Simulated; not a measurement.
**MgS (F-43m): I_S, q = +1**

How does the lattice of MgS (F-43m) respond to I_S at charge +1, and which states lie at the filling edge? The model is a cell of 72 host atoms with 1 S taken out and 1 I put in.

Program: an electronic-structure code. Level of theory: plane-wave PAW DFT, LDA; relaxation and single points of a defect supercell at fixed charge in a uniform background. Results are calculated unless marked as measured.

### 1. The starting structure

The cell holds 72 atoms: 36 Mg, 35 S and 1 I. Its edges and angles: a = 11.864 Å, b = 11.864 Å, c = 15.819 Å, α = 60.0°, β = 60.0°, γ = 60.0°. It derives from MgS (space group F-43m). Nearest the centre at fractional (0.417, 0.417, 0.562): I38 at 0.00 Å, Mg45 at 2.42 Å, Mg37 at 2.42 Å, Mg39 at 2.42 Å, Mg61 at 2.42 Å, S14 at 3.95 Å, S32 at 3.95 Å, S16 at 3.95 Å. The cell carries charge +1.

Known beforehand: the electronic dielectric constant, 4.19, and the static one, 6.60, computed on the host (DFPT, LDA).

The cell's shortest repeat is 11.9 Å.

### 2. Relaxation, LDA

Each atom starts 0.03 Å or so off its site in a random direction: a symmetric start keeps its symmetry, and would miss off-centre moves and Jahn–Teller distortions. Forces are taken at one point at (¼, ¼, ¼). The cell holds 1 electron fewer than the neutral one, with a uniform background that keeps it neutral on the whole.

Contents of qp1.relax/input.yaml:

```yaml
crystal:
  lattice:
    - [0.0, 8.3894084, 8.3894084]
    - [8.3894084, 0.0, 8.3894084]
    - [11.18587786, 11.18587786, 0.0]
  atoms:
    - { symbol: Mg, position: [0.0, 0.0, 0.0] }
    - { symbol: S, position: [0.08333333, 0.08333333, 0.0625] }
    - { symbol: Mg, position: [0.0, 0.0, 0.25] }
    - { symbol: S, position: [0.08333333, 0.08333333, 0.3125] }
    - { symbol: Mg, position: [0.0, 0.0, 0.5] }
    - { symbol: S, position: [0.08333333, 0.08333333, 0.5625] }
    - { symbol: Mg, position: [0.0, 0.0, 0.75] }
    - { symbol: S, position: [0.08333333, 0.08333333, 0.8125] }
    - { symbol: Mg, position: [0.0, 0.33333333, 0.0] }
    - { symbol: S, position: [0.08333333, 0.41666667, 0.0625] }
    - { symbol: Mg, position: [0.0, 0.33333333, 0.25] }
    - { symbol: S, position: [0.08333333, 0.41666667, 0.3125] }
    - { symbol: Mg, position: [0.0, 0.33333333, 0.5] }
    - { symbol: S, position: [0.08333333, 0.41666667, 0.5625] }
    - { symbol: Mg, position: [0.0, 0.33333333, 0.75] }
    - { symbol: S, position: [0.08333333, 0.41666667, 0.8125] }
    - { symbol: Mg, position: [0.0, 0.66666667, 0.0] }
    - { symbol: S, position: [0.08333333, 0.75, 0.0625] }
    - { symbol: Mg, position: [0.0, 0.66666667, 0.25] }
    - { symbol: S, position: [0.08333333, 0.75, 0.3125] }
    - { symbol: Mg, position: [0.0, 0.66666667, 0.5] }
    - { symbol: S, position: [0.08333333, 0.75, 0.5625] }
    - { symbol: Mg, position: [0.0, 0.66666667, 0.75] }
    - { symbol: S, position: [0.08333333, 0.75, 0.8125] }
    - { symbol: Mg, position: [0.33333333, 0.0, 0.0] }
    - { symbol: S, position: [0.41666667, 0.08333333, 0.0625] }
    - { symbol: Mg, position: [0.33333333, 0.0, 0.25] }
    - { symbol: S, position: [0.41666667, 0.08333333, 0.3125] }
    - { symbol: Mg, position: [0.33333333, 0.0, 0.5] }
    - { symbol: S, position: [0.41666667, 0.08333333, 0.5625] }
    - { symbol: Mg, position: [0.33333333, 0.0, 0.75] }
    - { symbol: S, position: [0.41666667, 0.08333333, 0.8125] }
    - { symbol: Mg, position: [0.33333333, 0.33333333, 0.0] }
    - { symbol: S, position: [0.41666667, 0.41666667, 0.0625] }
    - { symbol: Mg, position: [0.33333333, 0.33333333, 0.25] }
    - { symbol: S, position: [0.41666667, 0.41666667, 0.3125] }
    - { symbol: Mg, position: [0.33333333, 0.33333333, 0.5] }
    - { symbol: I, position: [0.41666667, 0.41666667, 0.5625] }
    - { symbol: Mg, position: [0.33333333, 0.33333333, 0.75] }
    - { symbol: S, position: [0.41666667, 0.41666667, 0.8125] }
    - { symbol: Mg, position: [0.33333333, 0.66666667, 0.0] }
    - { symbol: S, position: [0.41666667, 0.75, 0.0625] }
    - { symbol: Mg, position: [0.33333333, 0.66666667, 0.25] }
    - { symbol: S, position: [0.41666667, 0.75, 0.3125] }
    - { symbol: Mg, position: [0.33333333, 0.66666667, 0.5] }
    - { symbol: S, position: [0.41666667, 0.75, 0.5625] }
    - { symbol: Mg, position: [0.33333333, 0.66666667, 0.75] }
    - { symbol: S, position: [0.41666667, 0.75, 0.8125] }
    - { symbol: Mg, position: [0.66666667, 0.0, 0.0] }
    - { symbol: S, position: [0.75, 0.08333333, 0.0625] }
    - { symbol: Mg, position: [0.66666667, 0.0, 0.25] }
    - { symbol: S, position: [0.75, 0.08333333, 0.3125] }
    - { symbol: Mg, position: [0.66666667, 0.0, 0.5] }
    - { symbol: S, position: [0.75, 0.08333333, 0.5625] }
    - { symbol: Mg, position: [0.66666667, 0.0, 0.75] }
    - { symbol: S, position: [0.75, 0.08333333, 0.8125] }
    - { symbol: Mg, position: [0.66666667, 0.33333333, 0.0] }
    - { symbol: S, position: [0.75, 0.41666667, 0.0625] }
    - { symbol: Mg, position: [0.66666667, 0.33333333, 0.25] }
    - { symbol: S, position: [0.75, 0.41666667, 0.3125] }
    - { symbol: Mg, position: [0.66666667, 0.33333333, 0.5] }
    - { symbol: S, position: [0.75, 0.41666667, 0.5625] }
    - { symbol: Mg, position: [0.66666667, 0.33333333, 0.75] }
    - { symbol: S, position: [0.75, 0.41666667, 0.8125] }
    - { symbol: Mg, position: [0.66666667, 0.66666667, 0.0] }
    - { symbol: S, position: [0.75, 0.75, 0.0625] }
    - { symbol: Mg, position: [0.66666667, 0.66666667, 0.25] }
    - { symbol: S, position: [0.75, 0.75, 0.3125] }
    - { symbol: Mg, position: [0.66666667, 0.66666667, 0.5] }
    - { symbol: S, position: [0.75, 0.75, 0.5625] }
    - { symbol: Mg, position: [0.66666667, 0.66666667, 0.75] }
    - { symbol: S, position: [0.75, 0.75, 0.8125] }
  host:
    repeats: [3, 3, 4]
    atoms:
      - { symbol: Mg, position: [0.0, 0.0, 0.0] }
      - { symbol: S, position: [0.25, 0.25, 0.25] }
total_charge: 1
basis:
  ecutwfc: 420
  xc_grid: 2
hamiltonian:
  xc: lda
kpoints:
  mp_grid: { grid: [1, 1, 1], shift: [0.25, 0.25, 0.25] }
scf:
  occupations: { method: fixed }
  max_iter: 80
output:
  forces: true
  charged_corrections:
    epsilon: 4.19
    static_epsilon: 6.6
    defect_position: [0.416667, 0.416667, 0.5625]
relax:
  f_tol: 0.02
  max_steps: 80
  random_displacement: { amplitude: 0.03, seed: 222 }
checkpoint:
  write: "../qp1.relax.run"
  compress: false
  write_wavefunctions: true
  write_every: 100000
```

On the command line:

```sh
dft run input.yaml --threads 4 --pin off --max-ram 6594MiB --backend cpu --events-out ev --progress --plain --runs-dir out
```

Numbers of over 12 decimals in the logs are rounded to 6 here.

Log:

```text
[... repeated set-up lines and file paths are left out, and long positions are rounded to six places ...]
Engine: dft, aarch64-unknown-linux-gnu
Pseudopotentials: kind: paw
Pseudopotential: Mg, paw, valence charge 10, recommended cutoff 420 eV (normal), Mg.paw
Pseudopotential: S, paw, valence charge 6, recommended cutoff 420 eV (normal), S.paw
Pseudopotential: I, paw, valence charge 17, recommended cutoff 420 eV (normal), I.paw
Functional definition: SPW92
  exchange = slater_x
  correlation = pw_c
Crystal: 72 atoms, lattice volume = 1574.573 Å³
Basis set: ecut = 420 eV, 30715 PW (Γ), exchange–correlation on 160×160×216 points (8 copies of the dense FFT grid, shifted against one another)
Bands: 365, of which v1, the nominal top of the filled ones, is band 293 counted from 1 (292 counted from 0)
Symmetry: 1 space group operations
k-points: 1
Non-local potential: Mg, projectors of the file, l = 0: 3, l = 1: 2, l = 2: 1
Non-local potential: S, projectors of the file, l = 0: 2, l = 1: 2, l = 2: 2
Non-local potential: I, projectors of the file, l = 0: 2, l = 1: 2, l = 2: 2, l = 3: 2
PAW form: soft (Blöchl's): semilocal exchange-correlation on the pseudo side does not see the compensation charge
PAW frozen core: Mg, regenerated for the run's functional, and the local potential with it (the file was generated under x = pbe(κ = 0.804, μ = 0.219515), c = pbe(β = 0.066725))
PAW frozen core: S, regenerated for the run's functional, and the local potential with it (the file was generated under x = pbe(κ = 0.804, μ = 0.219515), c = pbe(β = 0.066725))
PAW frozen core: I, regenerated for the run's functional, and the local potential with it (the file was generated under x = pbe(κ = 0.804, μ = 0.219515), c = pbe(β = 0.066725))
PAW one-centre angular grid: Mg, 110 points (default); XC on 64 Gauss nodes
PAW one-centre angular grid: S, 110 points (default); XC on 64 Gauss nodes
PAW one-centre angular grid: I, 590 points (default); XC on 64 Gauss nodes
Initial density: superposition of atomic densities (neutral atoms scaled as one to the charged cell's electrons: chi_scale 0, normalization atom), corrected by the library's trained network
Initial wavefunctions: pseudopotential atomic-orbital guess
Functional: x = slater, c = lda
SCF iter   1: F=—  HF=-106351.729892 eV  |F-HF|=—  |Δ(HF+E_count)|=         —  Δρ=4.87e-3  dr2=3.95e-1  ethr=1.77e-3  ⟨swp⟩=7.0  Hψ=1060  notcnv=0  defer=70
preconditioner: auto → Resta (q_TF=auto, 2.314 Å⁻¹)  ε∞=3.6  [insulator: Δε(μ)=3.521 eV  Ē_g=9.776 eV  n_scr=338 (ndim 8)  ℏωp=15.9 eV  f_vac=0.011  ε∞_Penn≈3.6]
SCF iter   2: F=—  HF=-106351.580649 eV  |F-HF|=—  |Δ(HF+E_count)|=   1.49e-1  Δρ=2.66e-3  dr2=1.19e-1  ethr=6.73e-5  ⟨swp⟩=2.0  Hψ=644  notcnv=0  defer=70
SCF iter   3: F=—  HF=-106351.527362 eV  |F-HF|=—  |Δ(HF+E_count)|=   5.33e-2  Δρ=4.83e-4  dr2=4.03e-3  ethr=2.03e-5  ⟨swp⟩=2.0  Hψ=405  notcnv=0  defer=70
SCF iter   4: F=—  HF=-106351.526087 eV  |F-HF|=—  |Δ(HF+E_count)|=   1.28e-3  Δρ=8.57e-5  dr2=1.15e-4  ethr=6.88e-7  ⟨swp⟩=2.0  Hψ=593  notcnv=0  defer=70
iter 5 did not close the SCF: its close was put off for the readings that it lacked (scf_convergence_deferred on its scf_iter line)
SCF iter   5: F=-106351.526073 eV  HF=-106351.526080 eV  |F-HF|=6.48e-6  |Δ(HF+E_count)|=   7.02e-6  Δρ=1.97e-5  dr2=9.94e-6  ethr=1.97e-8  ⟨swp⟩=3.0  Hψ=558  notcnv=0  defer=70
SCF iter   6: F=-106351.526077 eV  HF=-106351.526077 eV  |F-HF|=1.70e-7  |Δ(HF+E_count)|=   2.66e-6  Δρ=4.90e-6  dr2=7.39e-7  ethr=1.70e-9  ⟨swp⟩=2.0  Hψ=1217  notcnv=0
SCF 1 converged in 6 iterations: F = -106351.526077 eV  dr2 = 7.39e-7
  greatest PAW one-centre occupation: 1.001 electrons in one spin orbital (limit 2), on the Mg atom at site 38 (counted from 0), in its partial waves of l = 1
relax step   1: F+E_penalty+E_count = -106351.52607692 eV  Δ(F+E_penalty+E_count) = +0.000e0 eV  max|allowed force component| = 2.382e0 eV/Å  Δτ_max = 0.0000 Å  (6 SCF iters, dr2 threshold 1.00e-5 eV, accepted)
[... the SCF cycles and remarks between the steps are left out from here to the last step ...]
relax step   2: F+E_penalty+E_count = -106353.48072437 eV  Δ(F+E_penalty+E_count) = -1.955e0 eV  max|allowed force component| = 8.408e-1 eV/Å  Δτ_max = 0.1979 Å  (5 SCF iters, dr2 threshold 1.00e-4 eV, accepted)
relax step   3: F+E_penalty+E_count = -106353.98927266 eV  Δ(F+E_penalty+E_count) = -5.085e-1 eV  max|allowed force component| = 1.089e-1 eV/Å  Δτ_max = 0.1663 Å  (5 SCF iters, dr2 threshold 4.42e-5 eV, accepted)
relax step   4: F+E_penalty+E_count = -106354.00422293 eV  Δ(F+E_penalty+E_count) = -1.495e-2 eV  max|allowed force component| = 5.005e-2 eV/Å  Δτ_max = 0.0437 Å  (6 SCF iters, dr2 threshold 7.42e-7 eV, accepted)
SCF iter   1: F=—  HF=-106354.006232 eV  |F-HF|=—  |Δ(HF+E_count)|=         —  Δρ=4.28e-4  dr2=3.30e-3  ethr=2.05e-6  ⟨swp⟩=6.0  Hψ=911  notcnv=0  defer=70
SCF iter   2: F=—  HF=-106354.005322 eV  |F-HF|=—  |Δ(HF+E_count)|=   9.10e-4  Δρ=1.79e-4  dr2=3.67e-4  ethr=5.63e-7  ⟨swp⟩=2.0  Hψ=632  notcnv=0  defer=70
SCF iter   3: F=—  HF=-106354.005262 eV  |F-HF|=—  |Δ(HF+E_count)|=   5.95e-5  Δρ=5.61e-5  dr2=2.58e-5  ethr=6.26e-8  ⟨swp⟩=3.0  Hψ=661  notcnv=0  defer=70
SCF iter   4: F=—  HF=-106354.005047 eV  |F-HF|=—  |Δ(HF+E_count)|=   2.16e-4  Δρ=7.10e-6  dr2=1.05e-6  ethr=4.41e-9  ⟨swp⟩=2.0  Hψ=574  notcnv=0  defer=70
SCF iter   5: F=-106354.005046 eV  HF=-106354.005046 eV  |F-HF|=1.99e-8  |Δ(HF+E_count)|=   6.64e-8  Δρ=1.82e-6  dr2=7.01e-8  ethr=1.71e-11  ⟨swp⟩=5.0  Hψ=1311  notcnv=0
SCF 5 converged in 5 iterations: F = -106354.005046 eV  dr2 = 7.01e-8
relax step   5: F+E_penalty+E_count = -106354.00504647 eV  Δ(F+E_penalty+E_count) = -8.235e-4 eV  max|allowed force component| = 1.919e-2 eV/Å  Δτ_max = 0.0239 Å  (5 SCF iters, accepted)
NSCF: frozen V_eff on 1 k-points
the band table was solved once a step of the walk had ended and its energy, with any forces and stress, was formed, with the checks that follow a solve (1585 applications of the Hamiltonian). They found nothing against the state; [...]
SCF converged after 5 iterations
Free energy (F): -106354.005046 eV
Harris-Foulkes:  -106354.005046 eV  (|F-HF|=1.99e-8)
Internal energy: -106354.005046 eV  (E = F + TS)
E sigma→0 (E₀):  -106354.005046 eV
Fermi energy:    3.370279 eV
--- Per-component energies (eV) ---
  E_band       = -13523.213310
  E_kinetic    = 6748.443356
  E_local      = -69040.042335  (includes V_loc(G=0)·N_el)
  E_nonlocal   = 4403.081519
  E_hartree    = 25294.167290
  E_xc         = -4566.479471
  E_vxc        = -4590.844391  (∫ρ·V_xc dr)
  E_paw        = -34330.941286  (= ΣΔE_a)
  E_vpaw       = -1632.185205  (= ΣTr[D̂ρ^β])
  E_aug_tail   = 0.000124  (compensation charges beyond the density's cutoff)
  E_ewald      = -34873.794628
  E_core_change = 11.560385  (= ΣΔE_core)
  E_smearing   = -0.000000  (= −TS)
  E_closure    = 0.000000  (closes the sum)
  E_deformation_potential = 11.009542  (in the stress; not in F)
  Σ components = -106354.005046   (vs F -106354.005046, Δ=0.00e0)
--- Forces (eV/Å), atoms counted from 1 ---
  atom   1  Mg     0.00090869     0.00320416    -0.00183541
  atom   2  S     -0.00126983    -0.00189896     0.00292053
  [... 34 atoms left out ...]
  atom  37  Mg     0.00506967     0.00007261    -0.00785864
  atom  38  I     -0.00690980    -0.00673082     0.00444835
  atom  39  Mg     0.01437248     0.00989334     0.00685102
  atom  40  S     -0.00842818    -0.01011429    -0.00152248
  [... 3 atoms left out ...]
  atom  44  S     -0.00285582     0.00120896     0.00466850
  atom  45  Mg     0.01899657     0.00547534    -0.00653278
  atom  46  S     -0.00727941    -0.00091670    -0.00020234
  [... 13 atoms left out ...]
  atom  60  S      0.00108518    -0.00470355     0.00300500
  atom  61  Mg     0.00569436     0.01919274    -0.00176628
  atom  62  S      0.00140865    -0.00747270    -0.00075479
  [... 10 atoms left out ...]
  max |Σ_I F_I| component: 1.04e-4 eV/Å
--- Charged-cell corrections in eV (Makov–Payne, q = +1.000 e, ε = 6.600) ---
  F (periodic)     = -106354.005046  (uncorrected; the corrections below are reported, never added to it)
  E_corr1          = +0.266520  (monopole, q²α_M/2εL)
  F Makov-Payne    = -106353.738527  (F + E_corr1; no measured alignment; for a localised charge, not one spread in a band: unchecked)
  no potential alignment in this run, which stands beside a crystal: run the host's input off dft write-host-input, and read the two finished runs by dft place-levels (neither reads a slab, a wire or a sheet, whose cell leaves a vacuum)
--- Band table (eV) ---
  k-point 0: bands = ["-69.9540", "-69.9525", "-69.9381", "-69.9370", [... 357 left out ...] "10.8536", "10.8818", "10.9337", "11.0238"]
--- Relaxed structure (5 steps of the walk, 5 accepted, 0 SCFs on fresh bases) ---
  F+E_penalty+E_count = -106354.00504647 eV   max|allowed force component| = 1.919e-2 eV/Å
  atoms:
    - { symbol: Mg, position: [-0.000937, -0.000438, 0.001141] }
    - { symbol: S, position: [0.083133, 0.083610, 0.062770] }
    [... 34 atoms left out ...]
    - { symbol: Mg, position: [0.320298, 0.320708, 0.490936] }
    - { symbol: I, position: [0.415712, 0.416338, 0.564332] }
    - { symbol: Mg, position: [0.318475, 0.318926, 0.782245] }
    - { symbol: S, position: [0.418198, 0.418698, 0.813924] }
    [... 3 atoms left out ...]
    - { symbol: S, position: [0.418212, 0.754569, 0.306990] }
    - { symbol: Mg, position: [0.321494, 0.705563, 0.488715] }
    - { symbol: S, position: [0.418155, 0.751390, 0.563514] }
    [... 13 atoms left out ...]
    - { symbol: S, position: [0.754018, 0.418762, 0.307012] }
    - { symbol: Mg, position: [0.704889, 0.321998, 0.488765] }
    - { symbol: S, position: [0.750870, 0.418636, 0.563501] }
    [... 10 atoms left out ...]
```

Elapsed: 97 s, on 4 threads of Arm Neoverse V2, shared host; peak memory 3.1 GiB.

Relaxation path:

```tsv
step	energy less that of the first step (eV)	largest force component (eV/Å)
1	0.0000	2.3820
2	-1.9546	0.8408
3	-2.4632	0.1089
4	-2.4781	0.0501
5	-2.4790	0.0192
```

The atoms that moved most (Å, from the sites as typed, ahead of the random displacement, the mean shift of all atoms taken out):

```tsv
atom	dx	dy	dz	length
Mg39	0.237	0.237	-0.245	0.415
Mg45	0.197	-0.225	0.227	0.375
Mg61	-0.224	0.196	0.226	0.374
Mg37	-0.211	-0.210	-0.215	0.367
S44	-0.027	-0.048	0.051	0.075
S60	-0.047	-0.027	0.051	0.075
S32	-0.016	0.044	-0.048	0.067
S16	0.044	-0.016	-0.047	0.067
```

The largest force component ends at 0.0192 eV/Å, within the tolerance of 0.02 eV/Å. The energy fell by 2.48 eV, counted from the randomly displaced start.

Neighbours of I38 at the end:

```tsv
atom	distance (Å)
Mg37	2.799
Mg61	2.802
Mg45	2.802
Mg39	2.815
S40	3.977
S22	3.982
S54	3.983
S46	3.983
S62	3.984
S14	3.990
S30	3.991
S16	4.002
S32	4.003
S36	4.018
S44	4.042
S60	4.042
```

[end of part 1 of 2]

[Logs are printed without paths, hosts, clocks, repeated set-up lines and the standing remarks that a program may print on its own settings, such as how far it seeks lower states.]

[Hosts, paths, dates, database ids (printed as entryN), source tags and the programs' standing remarks are cut or masked in the printed files.]

[A defect's name tells the site on which it was built; relaxed atoms can leave that site.]

[For some hosts the program warned that the k-mesh of the response run may be too coarse for force constants and the static dielectric constant; such warnings are not shown here.]
